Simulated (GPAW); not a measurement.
**Cost against accuracy in the optics of AgBr**

How far do the settings move the optical read-outs of AgBr? The cell comes from an older database entry, whose edges can differ from later determinations, mostly by under a per cent.

Calculated with GPAW 26.7.0; DFT, PBE, plane-wave PAW (GPAW data sets), scalar-relativistic, RPA, optical limit.

The database entry behind the starting cell differs from later determinations by our own check (about 0.6 % short of the room-temperature cell), so it need not match the best structure at ambient conditions.

## Step 1: Starting point

The structure is cubic, space group Fm-3m (No. 225). Conventional cell: a = 5.740 Å, b = 5.740 Å, c = 5.740 Å, α = 90.00°, β = 90.00°, γ = 90.00°. Nearest to Ag lie 6 Br at 2.87 Å. Br has 6 Ag at 2.87 Å nearest. Farther neighbours and most contacts between anions are not listed.

Structure file:

```xyz
2
Lattice="0.0000 2.8702 2.8702 2.8702 0.0000 2.8702 2.8702 2.8702 0.0000" Properties=species:S:1:pos:R:3 pbc="T T T"
Ag    0.0000    0.0000    0.0000
Br    2.8702    2.8702    2.8702
```

## Step 2: Bands for the response

The response needs many more empty bands than the density does.

This step: DFT, PBE, plane-wave PAW (GPAW data sets), scalar-relativistic, bands at fixed density (GPAW 26.7.0).

The input, nscf.py:

```python
from ase.dft.bandgap import bandgap
from gpaw import GPAW, FermiDirac

calc = GPAW('gs.gpw').fixed_density(kpts={'size': (10, 10, 10), 'gamma': True}, nbands=32, convergence={'bands': 26},
                                    occupations=FermiDirac(0.001), txt='nscf.txt')
print('gap (eV)', bandgap(calc, output=None)[0])
print('direct gap (eV)', bandgap(calc, direct=True, output=None)[0])
calc.write('full.gpw', mode='all')
```

Launch:

```console
$ OMP_NUM_THREADS=1 python nscf.py
```

Numbers of over 12 decimals in the logs are rounded to 6 here.

Output:

```text
Diagonalizing LCAO Hamiltonian
Converting LCAO to pw mode
convergence criteria:
- Maximum integral of absolute [eigenst]ate change: 4e-08 eV^2 / valence electron
maximum number of iterations: 150

SCF iterations
|iter     |      energy | eigst |  dens |
|iter:   1||             | +2.56 |       |
|iter:   2||             | +0.66 |       |
|iter:   3||             | -1.49 |       |
|iter:   4||             | -3.12 |       |
|iter:   5||             | -4.86 |       |
|iter:   6||             | -6.13 |       |
|iter:   7||             | -7.40c|       |
SCF steps: 7
  __  _  _
 | _ |_)|_||  |
 |__||  | ||/\| - 26.7.0

Versions:
  Python: 3.12.14
  ASE:    3.29.0
  Numpy:  2.5.5
  Scipy:  1.18.1
  Libxc:  7.0.0

Input parameters:
  mode=PW(ecut=450.000000),
  convergence={'bands': 26},
  gpts=array([20, 20, 20]),
  kpts=MonkhorstPack(size=(10, 10, 10), gamma=True),
  maxiter=150,
  nbands=32,
  occupations=Occupations(name='fermi-dirac', width=0.001, fixmagmom=False),
  parallel={},
  xc=XC(name='PBE')

--- standard output ---
gap (eV) 0.654655
direct gap (eV) 2.614624
```

Wall time 14 s (1 thread of Arm Neoverse V2, shared host); peak memory 0.17 GiB.

This step gave:

- gap on the k-mesh: 0.6547 eV
- direct gap on the mesh: 2.615 eV

## Step 3: Dielectric function, RPA

Transitions between filled and empty bands, summed over the zone, give the optical response, so mesh, band count and broadening shape it.

The induced potential is part of this response.

This step: DFT, PBE, plane-wave PAW (GPAW data sets), scalar-relativistic, RPA, optical limit (GPAW 26.7.0).

The input, df.py:

```python
from gpaw.response.df import DielectricFunction

df = DielectricFunction('full.gpw', frequencies={'type': 'nonlinear', 'domega0': 0.03, 'omega2': 8},
                        ecut=50,
                        eta=0.2,
                        nbands=26,
                        txt='df.txt')
for direction in ['x']:
    df.get_dielectric_function(xc='RPA', direction=direction, filename=f'df_{direction}.csv')
```

Launch:

```console
$ OMP_NUM_THREADS=1 python df.py
```

Output:

```text
Using integrator: PointIntegrator
NonLinearFrequencyDescriptor(from 0.000 to 80.325 eV, 520 points)
Nonperiodic BCs:  [False False False]
Using integrator: PointIntegrator
NonLinearFrequencyDescriptor(from 0.000 to 80.325 eV, 520 points)
Nonperiodic BCs:  [False False False]

Calculating chi0 body with:
    Ground state adapter containing:
    Number of spins: 1
    Number of kpoints: 1000
    Number of irreducible kpoints: 47
    Number of completely occupied states: 12
    Number of partially occupied states: 12

    Linear response parametrization:
    q_c: [0.0, 0.0, 0.0]
[...]
Calculating chi0 optical extensions with:
    Ground state adapter containing:
    Number of spins: 1
    Number of kpoints: 1000
    Number of irreducible kpoints: 47
    Number of completely occupied states: 12
    Number of partially occupied states: 12

    Linear response parametrization:
    Number of frequency points: 520
    Planewave cutoff: 50.0
    Number of bands: 26
    Number of planewaves: 27
    Broadening (eta): 0.2
Integrating chi0 head and wings.

Symmetries of q_c:
    Direct symmetries (Uq -> q): 48
    Indirect symmetries (TUq -> q): 0
In total 48 allowed symmetries.

47 groups of equivalent kpoints. 95.3% reduction.

Integral kind: spectral function wings
```

The job ended after 4.4 s (1 thread; peak memory 0.24 GiB).

This step gave:

- electronic dielectric constant ε∞, mean over x, y and z (by symmetry where fewer were run): 5.707
- main peak of Im epsilon, first axis: 4.408 eV

Values under the direct gap are tails of Lorentzian lines. Table of Im ε, E ∥ x by photon energy; read off at these points:

| photon energy (eV) | Im ε, E ∥ x |
| --- | --- |
| 0.00 | 0 |
| 0.50 | 0.0400 |
| 1.00 | 0.0884 |
| 1.50 | 0.161 |
| 2.00 | 0.305 |
| 2.50 | 0.870 |
| 3.00 | 2.33 |
| 3.50 | 4.14 |
| 4.00 | 7.36 |
| 4.42 | 9.62 |
| 4.50 | 9.31 |
| 5.00 | 6.74 |
| 5.50 | 4.67 |
| 6.00 | 3.92 |
| 6.50 | 3.50 |
| 7.00 | 3.04 |
| 7.50 | 3.79 |
| 7.85 | 3.92 |
| 8.00 | 3.75 |
| 8.50 | 3.28 |
| 9.00 | 2.79 |
| 9.50 | 2.85 |
| 10.00 | 2.76 |
| 10.50 | 2.74 |
| 11.00 | 2.21 |
| 11.50 | 2.11 |
| 12.00 | 1.94 |
| 12.50 | 1.68 |
| 13.00 | 1.33 |
| 13.50 | 1.04 |
| 14.00 | 0.932 |
| 14.50 | 0.889 |
| 15.00 | 0.877 |
| 15.50 | 0.868 |
| 16.00 | 0.819 |
| 16.50 | 0.746 |
| 17.00 | 0.660 |
| 17.50 | 0.673 |
| 18.00 | 0.728 |
| 18.50 | 0.613 |
| 19.00 | 0.680 |

The Im ε, E ∥ x has its highest peak at 4.42 eV. 

## Step 4: Local-field cutoff, 20 eV

Local fields come from the short-wavelength part of the response; the cutoff sets how many plane waves describe it.

Edit df.py of step 3 so:

```diff
@@ -3,3 +3,3 @@
 df = DielectricFunction('full.gpw', frequencies={'type': 'nonlinear', 'domega0': 0.03, 'omega2': 8},
-                        ecut=50,
+                        ecut=20,
                         eta=0.2,
```

Launch:

```console
$ OMP_NUM_THREADS=1 python df.py
```

Output:

```text
Using integrator: PointIntegrator
NonLinearFrequencyDescriptor(from 0.000 to 80.325 eV, 520 points)
Nonperiodic BCs:  [False False False]
Using integrator: PointIntegrator
NonLinearFrequencyDescriptor(from 0.000 to 80.325 eV, 520 points)
Nonperiodic BCs:  [False False False]

Calculating chi0 body with:
    Ground state adapter containing:
    Number of spins: 1
    Number of kpoints: 1000
    Number of irreducible kpoints: 47
    Number of completely occupied states: 12
    Number of partially occupied states: 12

    Linear response parametrization:
    q_c: [0.0, 0.0, 0.0]
[...]
Calculating chi0 optical extensions with:
    Ground state adapter containing:
    Number of spins: 1
    Number of kpoints: 1000
    Number of irreducible kpoints: 47
    Number of completely occupied states: 12
    Number of partially occupied states: 12

    Linear response parametrization:
    Number of frequency points: 520
    Planewave cutoff: 20.0
    Number of bands: 26
    Number of planewaves: 15
    Broadening (eta): 0.2
Integrating chi0 head and wings.

Symmetries of q_c:
    Direct symmetries (Uq -> q): 48
    Indirect symmetries (TUq -> q): 0
In total 48 allowed symmetries.

47 groups of equivalent kpoints. 95.3% reduction.

Integral kind: spectral function wings
```

It took 4.2 s on 1 thread; peak memory 0.22 GiB.

Read-outs, printed or worked out from the files:

* main peak of Im epsilon, first axis: 4.407 eV

The local-field cutoff is low, so local fields may not be converged.

The runs together. Im ε against photon energy; read off at these points:

| photon energy (eV) | base run | local-field cutoff, 20 eV |
| --- | --- | --- |
| 0.00 | 0 | 0 |
| 0.50 | 0.0400 | 0.0400 |
| 1.00 | 0.0884 | 0.0885 |
| 1.50 | 0.161 | 0.161 |
| 2.00 | 0.305 | 0.305 |
| 2.50 | 0.870 | 0.876 |
| 3.00 | 2.33 | 2.35 |
| 3.50 | 4.14 | 4.16 |
| 4.00 | 7.36 | 7.32 |
| 4.42 | 9.62 | 9.55 |
| 4.50 | 9.31 | 9.23 |
| 5.00 | 6.74 | 6.68 |
| 5.50 | 4.67 | 4.64 |
| 6.00 | 3.92 | 3.92 |
| 6.50 | 3.50 | 3.50 |
| 7.00 | 3.04 | 3.06 |
| 7.50 | 3.79 | 3.83 |
| 7.85 | 3.92 | 3.95 |
| 8.00 | 3.75 | 3.78 |
| 8.50 | 3.28 | 3.32 |
| 9.00 | 2.79 | 2.80 |
| 9.50 | 2.85 | 2.85 |
| 10.00 | 2.76 | 2.76 |
| 10.50 | 2.74 | 2.74 |
| 11.00 | 2.21 | 2.22 |
| 11.50 | 2.11 | 2.12 |
| 12.00 | 1.94 | 1.95 |
| 12.50 | 1.68 | 1.69 |
| 13.00 | 1.33 | 1.34 |
| 13.50 | 1.04 | 1.05 |
| 14.00 | 0.932 | 0.942 |
| 14.50 | 0.889 | 0.899 |
| 15.00 | 0.877 | 0.891 |
| 15.50 | 0.868 | 0.879 |
| 16.00 | 0.819 | 0.829 |
| 16.50 | 0.746 | 0.757 |
| 17.00 | 0.660 | 0.669 |
| 17.50 | 0.673 | 0.686 |
| 18.00 | 0.728 | 0.744 |
| 18.50 | 0.613 | 0.620 |
| 19.00 | 0.680 | 0.693 |

ε∞ stays at 5.71 and the main peak stays at 4.41 eV, at about the same cost with the bands' step included (this step alone took 4.2 s, against 4.4 s).

## Step 5: Bootstrap kernel with scissors of 2 eV

A long-range kernel whose strength is iterated with ε.

This step: DFT, PBE, plane-wave PAW (GPAW data sets), scalar-relativistic, linear-response TDDFT with the bootstrap kernel, optical limit (GPAW 26.7.0).

The input, df.py:

```python
from gpaw.response.df import DielectricFunction

df = DielectricFunction('full.gpw', frequencies={'type': 'nonlinear', 'domega0': 0.03, 'omega2': 8},
                        ecut=50,
                        eta=0.2,
                        nbands=26,
                        eshift=2,
                        txt='df.txt')
for direction in ['x']:
    df.get_dielectric_function(xc='Bootstrap', direction=direction, filename=f'df_{direction}.csv')
```

Launch:

```console
$ OMP_NUM_THREADS=1 python df.py
```

Output:

```text
Using integrator: PointIntegrator
NonLinearFrequencyDescriptor(from 0.000 to 80.325 eV, 520 points)
Nonperiodic BCs:  [False False False]
Using integrator: PointIntegrator
NonLinearFrequencyDescriptor(from 0.000 to 80.325 eV, 520 points)
Nonperiodic BCs:  [False False False]

Calculating chi0 body with:
    Ground state adapter containing:
    Number of spins: 1
    Number of kpoints: 1000
    Number of irreducible kpoints: 47
    Number of completely occupied states: 12
    Number of partially occupied states: 12

    Linear response parametrization:
    q_c: [0.0, 0.0, 0.0]
[...]
Calculating chi0 optical extensions with:
    Ground state adapter containing:
    Number of spins: 1
    Number of kpoints: 1000
    Number of irreducible kpoints: 47
    Number of completely occupied states: 12
    Number of partially occupied states: 12

    Linear response parametrization:
    Number of frequency points: 520
    Planewave cutoff: 50.0
    Number of bands: 26
    Number of planewaves: 27
    Broadening (eta): 0.2
Integrating chi0 head and wings.

Symmetries of q_c:
    Direct symmetries (Uq -> q): 48
    Indirect symmetries (TUq -> q): 0
In total 48 allowed symmetries.

47 groups of equivalent kpoints. 95.3% reduction.

Integral kind: spectral function wings
```

The job ended after 4.3 s (1 thread; peak memory 0.24 GiB).

Numbers from this step:

| Property | Result |
| --- | --- |
| electronic dielectric constant ε∞, mean over x, y and z (by symmetry where fewer were run) | 5.242 |
| main peak of Im epsilon, first axis | 5.960 eV |

The runs together. Table of Im ε by photon energy; read off at these points:

| photon energy (eV) | base run | bootstrap kernel with scissors of 2 eV |
| --- | --- | --- |
| 0.00 | 0 | 0 |
| 0.50 | 0.0400 | 0.0188 |
| 1.00 | 0.0884 | 0.0393 |
| 1.50 | 0.161 | 0.0634 |
| 2.00 | 0.305 | 0.0944 |
| 2.50 | 0.870 | 0.138 |
| 3.00 | 2.33 | 0.205 |
| 3.50 | 4.14 | 0.327 |
| 4.00 | 7.36 | 0.611 |
| 4.42 | 9.62 | 1.50 |
| 4.50 | 9.31 | 1.92 |
| 5.00 | 6.74 | 5.15 |
| 5.50 | 4.67 | 9.48 |
| 6.00 | 3.92 | 13.2 |
| 6.50 | 3.50 | 9.42 |
| 7.00 | 3.04 | 5.47 |
| 7.50 | 3.79 | 4.31 |
| 7.85 | 3.92 | 3.87 |
| 8.00 | 3.75 | 3.73 |
| 8.50 | 3.28 | 3.21 |
| 9.00 | 2.79 | 3.09 |
| 9.50 | 2.85 | 3.83 |
| 10.00 | 2.76 | 3.47 |
| 10.50 | 2.74 | 2.99 |
| 11.00 | 2.21 | 2.56 |
| 11.50 | 2.11 | 2.68 |
| 12.00 | 1.94 | 2.52 |
| 12.50 | 1.68 | 2.42 |
| 13.00 | 1.33 | 1.99 |
| 13.50 | 1.04 | 1.86 |
| 14.00 | 0.932 | 1.73 |
| 14.50 | 0.889 | 1.46 |
| 15.00 | 0.877 | 1.16 |
| 15.50 | 0.868 | 0.936 |
| 16.00 | 0.819 | 0.840 |
| 16.50 | 0.746 | 0.818 |
| 17.00 | 0.660 | 0.816 |
| 17.50 | 0.673 | 0.814 |
| 18.00 | 0.728 | 0.762 |
| 18.50 | 0.613 | 0.704 |
| 19.00 | 0.680 | 0.625 |

ε∞ goes from 5.71 to 5.24 and the main peak goes from 4.41 to 5.96 eV, at about the same cost with the bands' step included (this step alone took 4.3 s, against 4.4 s). Kernel and scissors change together here, so their effects are mixed.

## Step 6: ALDA kernel

ALDA on top of RPA lets exchange and correlation respond too.

This step: DFT, PBE, plane-wave PAW (GPAW data sets), scalar-relativistic, linear-response TDDFT with the ALDA kernel, optical limit (GPAW 26.7.0).

The input, df.py:

```python
from gpaw.response.df import DielectricFunction

df = DielectricFunction('full.gpw', frequencies={'type': 'nonlinear', 'domega0': 0.03, 'omega2': 8},
                        ecut=50,
                        eta=0.2,
                        nbands=26,
                        txt='df.txt')
for direction in ['x']:
    df.get_dielectric_function(xc='ALDA', direction=direction, filename=f'df_{direction}.csv')
```

Launch:

```console
$ OMP_NUM_THREADS=1 python df.py
```

Output:

```text
Using integrator: PointIntegrator
NonLinearFrequencyDescriptor(from 0.000 to 80.325 eV, 520 points)
Nonperiodic BCs:  [False False False]
Using integrator: PointIntegrator
NonLinearFrequencyDescriptor(from 0.000 to 80.325 eV, 520 points)
Nonperiodic BCs:  [False False False]

Calculating chi0 body with:
    Ground state adapter containing:
    Number of spins: 1
    Number of kpoints: 1000
    Number of irreducible kpoints: 47
    Number of completely occupied states: 12
    Number of partially occupied states: 12

    Linear response parametrization:
    q_c: [0.0, 0.0, 0.0]
[...]
Calculating chi0 optical extensions with:
    Ground state adapter containing:
    Number of spins: 1
    Number of kpoints: 1000
    Number of irreducible kpoints: 47
    Number of completely occupied states: 12
    Number of partially occupied states: 12

    Linear response parametrization:
    Number of frequency points: 520
    Planewave cutoff: 50.0
    Number of bands: 26
    Number of planewaves: 27
    Broadening (eta): 0.2
Integrating chi0 head and wings.

Symmetries of q_c:
    Direct symmetries (Uq -> q): 48
    Indirect symmetries (TUq -> q): 0
In total 48 allowed symmetries.

47 groups of equivalent kpoints. 95.3% reduction.

Integral kind: spectral function wings
```

Wall time 5.5 s (1 thread); peak memory 0.51 GiB.

Read-outs, printed or worked out from the files:

```
electronic dielectric constant ε∞, mean over x, y and z (by symmetry where fewer were run) : 5.816
main peak of Im epsilon, first axis                                                        : 4.406 eV
```

The runs together. Im ε against photon energy; read off at these points:

| photon energy (eV) | base run | ALDA kernel |
| --- | --- | --- |
| 0.00 | 0 | 0 |
| 0.50 | 0.0400 | 0.0408 |
| 1.00 | 0.0884 | 0.0901 |
| 1.50 | 0.161 | 0.164 |
| 2.00 | 0.305 | 0.311 |
| 2.50 | 0.870 | 0.889 |
| 3.00 | 2.33 | 2.38 |
| 3.50 | 4.14 | 4.23 |
| 4.00 | 7.36 | 7.46 |
| 4.42 | 9.62 | 9.73 |
| 4.50 | 9.31 | 9.41 |
| 5.00 | 6.74 | 6.78 |
| 5.50 | 4.67 | 4.72 |
| 6.00 | 3.92 | 4.00 |
| 6.50 | 3.50 | 3.59 |
| 7.00 | 3.04 | 3.14 |
| 7.50 | 3.79 | 3.93 |
| 7.85 | 3.92 | 4.08 |
| 8.00 | 3.75 | 3.91 |
| 8.50 | 3.28 | 3.47 |
| 9.00 | 2.79 | 3.03 |
| 9.50 | 2.85 | 3.16 |
| 10.00 | 2.76 | 3.08 |
| 10.50 | 2.74 | 2.92 |
| 11.00 | 2.21 | 2.35 |
| 11.50 | 2.11 | 2.17 |
| 12.00 | 1.94 | 2.00 |
| 12.50 | 1.68 | 1.62 |
| 13.00 | 1.33 | 1.30 |
| 13.50 | 1.04 | 1.04 |
| 14.00 | 0.932 | 0.939 |
| 14.50 | 0.889 | 0.910 |
| 15.00 | 0.877 | 0.908 |
| 15.50 | 0.868 | 0.904 |
| 16.00 | 0.819 | 0.838 |
| 16.50 | 0.746 | 0.787 |
| 17.00 | 0.660 | 0.692 |
| 17.50 | 0.673 | 0.716 |
| 18.00 | 0.728 | 0.774 |
| 18.50 | 0.613 | 0.684 |
| 19.00 | 0.680 | 0.767 |

ε∞ goes from 5.71 to 5.82 and the main peak stays at 4.41 eV, at about the same cost with the bands' step included (this step alone took 5.5 s, against 4.4 s).

## Step 7: Fewer bands

The geometry of step 3 again, with the band count changed.

How many empty bands does the window need?

This step: DFT, PBE, plane-wave PAW (GPAW data sets), scalar-relativistic, RPA, optical limit (GPAW 26.7.0).

The input, df.py:

```python
from gpaw.response.df import DielectricFunction

df = DielectricFunction('full.gpw', frequencies={'type': 'nonlinear', 'domega0': 0.03, 'omega2': 8},
                        ecut=50,
                        eta=0.2,
                        nbands=16,
                        txt='df.txt')
for direction in ['x']:
    df.get_dielectric_function(xc='RPA', direction=direction, filename=f'df_{direction}.csv')
```

Launch:

```console
$ OMP_NUM_THREADS=1 python df.py
```

Output:

```text
Using integrator: PointIntegrator
NonLinearFrequencyDescriptor(from 0.000 to 64.819 eV, 497 points)
Nonperiodic BCs:  [False False False]
Using integrator: PointIntegrator
NonLinearFrequencyDescriptor(from 0.000 to 64.819 eV, 497 points)
Nonperiodic BCs:  [False False False]

Calculating chi0 body with:
    Ground state adapter containing:
    Number of spins: 1
    Number of kpoints: 1000
    Number of irreducible kpoints: 47
    Number of completely occupied states: 12
    Number of partially occupied states: 12

    Linear response parametrization:
    q_c: [0.0, 0.0, 0.0]
[...]
Calculating chi0 optical extensions with:
    Ground state adapter containing:
    Number of spins: 1
    Number of kpoints: 1000
    Number of irreducible kpoints: 47
    Number of completely occupied states: 12
    Number of partially occupied states: 12

    Linear response parametrization:
    Number of frequency points: 497
    Planewave cutoff: 50.0
    Number of bands: 16
    Number of planewaves: 27
    Broadening (eta): 0.2
Integrating chi0 head and wings.

Symmetries of q_c:
    Direct symmetries (Uq -> q): 48
    Indirect symmetries (TUq -> q): 0
In total 48 allowed symmetries.

47 groups of equivalent kpoints. 95.3% reduction.

Integral kind: spectral function wings
```

Wall time 3.2 s (1 thread); peak memory 0.23 GiB.

This step gave:

```
electronic dielectric constant ε∞, mean over x, y and z (by symmetry where fewer were run) : 5.468
main peak of Im epsilon, first axis                                                        : 4.409 eV
```

The runs together. Im ε against photon energy; read off at these points:

| photon energy (eV) | base run | fewer bands |
| --- | --- | --- |
| 0.0 | 0 | 0 |
| 1.0 | 0.0884 | 0.0876 |
| 2.0 | 0.305 | 0.302 |
| 3.0 | 2.33 | 2.31 |
| 4.0 | 7.36 | 7.27 |
| 4.4 | 9.61 | 9.47 |
| 5.0 | 6.74 | 6.68 |
| 6.0 | 3.92 | 3.90 |
| 7.0 | 3.04 | - |
| 7.8 | 3.90 | - |
| 8.0 | 3.75 | - |
| 9.0 | 2.79 | - |
| 10.0 | 2.76 | - |
| 11.0 | 2.21 | - |
| 12.0 | 1.94 | - |
| 13.0 | 1.33 | - |
| 14.0 | 0.932 | - |
| 15.0 | 0.877 | - |
| 16.0 | 0.819 | - |
| 17.0 | 0.660 | - |
| 18.0 | 0.728 | - |
| 19.0 | 0.680 | - |

ε∞ goes from 5.71 to 5.47 and the main peak stays at 4.41 eV, at about the same cost with the bands' step included (this step alone took 3.2 s, against 4.4 s).

[end of part 1 of 2]

[Machine, clock and banner lines and Python warnings are left out of the logs.]

[Logs are printed without paths, hosts, clocks, repeated set-up lines and the standing remarks that a program may print on its own settings, such as how far it seeks lower states.]

[Hosts, paths, dates, database ids (printed as entryN), source tags and the programs' standing remarks are cut or masked in the printed files.]
